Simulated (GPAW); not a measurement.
# CdS (Greenockite): second-harmonic generation and kin

Aim: the second-order susceptibility of CdS (Greenockite), which has no centre of inversion. The cell comes from an older database entry, whose edges can differ from later determinations, mostly by under a per cent.

Calculated with GPAW 26.7.0; DFT, PBE, plane-wave PAW (GPAW data sets), scalar-relativistic, independent-particle second-harmonic generation.

This is a report of a sequence of runs, with most program output left out.

The database entry behind the starting cell differs from later determinations by our own check (about 0.35 % long), so it need not match the best structure at ambient conditions.

### Step 1. Set-up

Symmetry: P6_3mc, No. 186, hexagonal system. Conventional cell: a = 4.150 Å, b = 4.150 Å, c = 6.737 Å, α = 90.00°, β = 90.00°, γ = 120.00°. Nearest to Cd lie 4 S at 2.53 to 2.54 Å. Nearest to S lie 4 Cd at 2.53 to 2.54 Å. Farther neighbours and most contacts between anions are not listed.

### Step 2. Ground state

First the ground state: is it a metal or has it a gap?

This step: DFT, PBE, plane-wave PAW (GPAW data sets), scalar-relativistic, ground state (GPAW 26.7.0).

The input, gs.py:

```python
from ase import Atoms
from ase.dft.bandgap import bandgap
from gpaw import GPAW, PW, FermiDirac

atoms = Atoms(['Cd', 'Cd', 'S', 'S'],
              cell=[[4.149999999997, 0.000000000000, 0.000000000000],
                    [-2.074999999998, 3.594005425703, 0.000000000000],
                    [0.000000000000, 0.000000000000, 6.737000000000]],
              scaled_positions=[[0.666666666667, 0.333333333333, 0.500000000000],
                                [0.333333333333, 0.666666666667, 0.000000000000],
                                [0.666666666667, 0.333333333333, 0.875000000000],
                                [0.333333333333, 0.666666666667, 0.375000000000]],
              pbc=[True, True, True])
atoms.calc = GPAW(mode=PW(500), xc='PBE', kpts={'size': (6, 6, 4), 'gamma': True},
                  occupations=FermiDirac(0.05), maxiter=150, txt='gs.txt')
print('energy (eV)', atoms.get_potential_energy())
print('Fermi level (eV)', atoms.calc.get_fermi_level())
print('valence electrons', atoms.calc.get_number_of_electrons())
print('gap (eV)', bandgap(atoms.calc, output=None)[0])
print('direct gap (eV)', bandgap(atoms.calc, direct=True, output=None)[0])
atoms.calc.write('gs.gpw')
```

On the command line:

```console
> OMP_NUM_THREADS=1 python gs.py
```

Wall time 30 s (1 thread of Arm Neoverse V1, shared host); peak memory 0.19 GiB.

This step gave:

| Property | Result |
| --- | --- |
| energy | -12.65 eV |
| Fermi energy | 4.081 eV |
| gap on the k-mesh | 1.178 eV |
| direct gap on the mesh | 1.178 eV |
| electrons | 36 |

There is a gap, 1.18 eV on this mesh (points off the mesh can give less).

### Step 3. Momentum matrix elements

First the matrix elements, on the mesh without point-group folding.

This step: DFT, PBE, plane-wave PAW (GPAW data sets), scalar-relativistic, bands at fixed density, momentum matrix elements (GPAW 26.7.0).

The input, nlo.py:

```python
from ase.dft.bandgap import bandgap
from gpaw import GPAW, FermiDirac
from gpaw.nlopt.matrixel import make_nlodata

calc = GPAW('gs.gpw').fixed_density(kpts={'size': (8, 8, 4), 'gamma': False}, nbands=44, convergence={'bands': 38},
                                    occupations=FermiDirac(0.001), symmetry={'point_group': False, 'time_reversal': True}, txt='nlo.txt')
print('gap (eV)', bandgap(calc, output=None)[0])
print('direct gap (eV)', bandgap(calc, direct=True, output=None)[0])
print('top band over the Fermi level (eV)', min(calc.get_eigenvalues(kpt=k)[37] for k in range(len(calc.get_ibz_k_points()))) - calc.get_fermi_level())
calc.write('nlo.gpw', mode='all')
make_nlodata('nlo.gpw', ni=6, nf=38).write('mml.npz')
```

On the command line:

```console
> OMP_NUM_THREADS=1 python nlo.py
```

The job ended after 6.3 min (1 thread; peak memory 0.5 GiB).

Numbers from this step:

```
direct gap on the mesh : 1.768 eV
```

### Step 4. Second-harmonic generation

The second-order response, which needs sums over three bands.

This step: DFT, PBE, plane-wave PAW (GPAW data sets), scalar-relativistic, independent-particle second-harmonic generation (GPAW 26.7.0).

The input, shg.py:

```python
import numpy as np
from gpaw.mpi import world
from gpaw.nlopt.basic import NLOData
from gpaw.nlopt.shg import get_shg

nlodata = NLOData.load('mml.npz', comm=world)
w = np.linspace(0.05, 6, 121)
for pol in ['xxz', 'zxx', 'zzz']:
    x = get_shg(nlodata, freqs=w, eta=0.05, pol=pol, eshift=0, gauge='lg', out_name=f'shg_{pol}.npy')
    np.savetxt(f'shg_{pol}.txt', np.c_[w, x[1].real * 1e12, x[1].imag * 1e12], fmt='%.5g', header='eV, Re and Im chi(2) in pm/V')
```

On the command line:

```console
> OMP_NUM_THREADS=1 python shg.py
```

Wall time 73 s (1 thread); peak memory 0.1 GiB.

This step gave:

| Item | Value |
| --- | --- |
| largest chi(2) component at low energy | 78.27 pm/V |
| largest chi(2) at a resonance | 817.0 pm/V |

Sum at mesh points, not converged in k. The |χ(2)(−2ω;ω,ω)| by pump photon energy:

```
pump photon energy (eV)  xxz (pm/V)  zxx (pm/V)  zzz (pm/V)
                    0.2        43.5        39.1        80.1
                    0.4        47.7        42.2        86.9
                    0.6        58.1        48.7         103
                    0.8        95.1        64.5         154
                    1.0        57.4        98.5         105
                    1.2        30.4        58.9        62.6
                    1.4        62.7        75.2         132
                    1.6        62.5        45.2        76.4
                    1.8        47.2        47.0        54.5
                    2.0        76.6        69.1         180
                    2.2        48.6        78.9         366
                    2.4        69.3         102         312
                    2.6        69.9        92.9         219
                    2.8        70.9        78.0         202
                    3.0        71.7         104         457
                    3.2         169         163         359
                    3.4         112         127         284
                    3.6         166         141         251
                    3.8         227         156         599
                    4.0        98.6         166         259
                    4.2         217        64.4         210
                    4.4         403         102         353
                    4.6         135        67.0         506
                    4.8        18.9        41.1        75.0
                    5.0        69.8        17.4         406
                    5.2        68.1         122         114
                    5.4        55.0        63.6        19.4
                    5.6        24.1        33.3        90.1
                    5.8        24.6        15.3        44.7
                    6.0        26.8         103        75.0
```

### Step 5. Shift current

Without inversion, absorption moves charge within the cell, which gives a direct current under uniform light.

This step: DFT, PBE, plane-wave PAW (GPAW data sets), scalar-relativistic, independent-particle shift current (GPAW 26.7.0).

The input, shift.py:

```python
import numpy as np
from gpaw.mpi import world
from gpaw.nlopt.basic import NLOData
from gpaw.nlopt.shift import get_shift

nlodata = NLOData.load('mml.npz', comm=world)
w = np.linspace(0.0, 8, 121)
for pol in ['xxz', 'zxx', 'zzz']:
    x = get_shift(nlodata, freqs=w, eta=0.2, pol=pol, eshift=0, Etol=0.01, out_name=f'shift_{pol}.npy')
    np.savetxt(f'shift_{pol}.txt', np.c_[w, x[1].real * 1e6], fmt='%.5g', header='eV, sigma in uA/V^2')
```

On the command line:

```console
> OMP_NUM_THREADS=1 python shift.py
```

It took 2.1 s on 1 thread; peak memory 0.1 GiB.

This step gave:

* largest shift conductivity in size: 41.53 uA/V²

Sum at mesh points, not converged in k. Shift-current conductivity against photon energy; values in uA/V²:

```
photon energy (eV)     xxz     zxx      zzz
               0.0       0       0        0
               0.2  0.0101  0.0289  -0.0599
               0.4  0.0212  0.0600   -0.123
               0.6  0.0344  0.0961   -0.194
               0.8  0.0516   0.142   -0.281
               1.0  0.0765   0.206   -0.395
               1.2   0.118   0.312   -0.568
               1.4   0.203   0.523   -0.884
               1.6   0.422    1.07    -1.64
               1.8   0.796    2.01    -3.13
               2.0   0.658    1.88    -3.18
               2.2   0.810    2.04    -4.29
               2.4   0.882    1.58    -3.34
               2.6    1.38    2.03    -3.55
               2.8    1.98    2.65    -4.70
               3.0    2.12    2.74    -4.05
               3.2    2.60    2.72    -3.32
               3.4    2.27    2.75    -3.72
               3.6    1.53    3.55    -4.37
               3.8    1.68    4.79    -6.71
               4.0    1.10    4.64    -9.32
               4.2  -0.282    3.98    -14.7
               4.4   -1.39    4.59    -25.3
               4.6   -1.76    5.92    -28.6
               4.8   -1.99    5.86    -28.5
               5.0   -1.29    5.74    -25.9
               5.2   -1.63    6.59    -24.1
               5.4  -0.648    10.7    -29.6
               5.6   0.727    9.94    -35.1
               5.8    3.62    7.10    -38.6
               6.0    3.13    3.86    -39.9
               6.2   -3.53    2.97    -31.0
               6.4   -12.5    9.86    -22.8
               6.6   -6.84    16.8    -19.9
               6.8   -2.36    14.7    -20.6
               7.0    1.38    10.6    -24.7
               7.2    2.24    11.8    -23.3
               7.4    3.59    12.4    -18.7
               7.6    4.64    11.3    -15.2
               7.8    2.73    11.8    -11.3
               8.0    3.16    11.3    -6.58
```

### Step 6. What came out

```json
{
 "largest chi(2) component at low energy (second-harmonic generation, zzz)": "78.3 pm/V",
 "largest shift conductivity in size (shift current)": "41.5 uA/V²"
}
```

What this shows: The largest component at low energy is 78.3 pm/V; the highest resonance of the components run reaches 817 pm/V on the program's fine grid, a height that hangs on mesh and broadening. Heights and fine structure depend on the k-mesh and the broadening typed. These are independent-particle sums without local fields or excitons, and a gap that is too small makes χ(2) too large. Second-order sums converge slowly in k, and this mesh is coarse, so single components can be off by a large factor.

[Machine, clock and banner lines and Python warnings are left out of the logs.]

[Logs are printed without paths, hosts, clocks, repeated set-up lines and the standing remarks that a program may print on its own settings, such as how far it seeks lower states.]

[Hosts, paths, dates, database ids (printed as entryN), source tags and the programs' standing remarks are cut or masked in the printed files.]
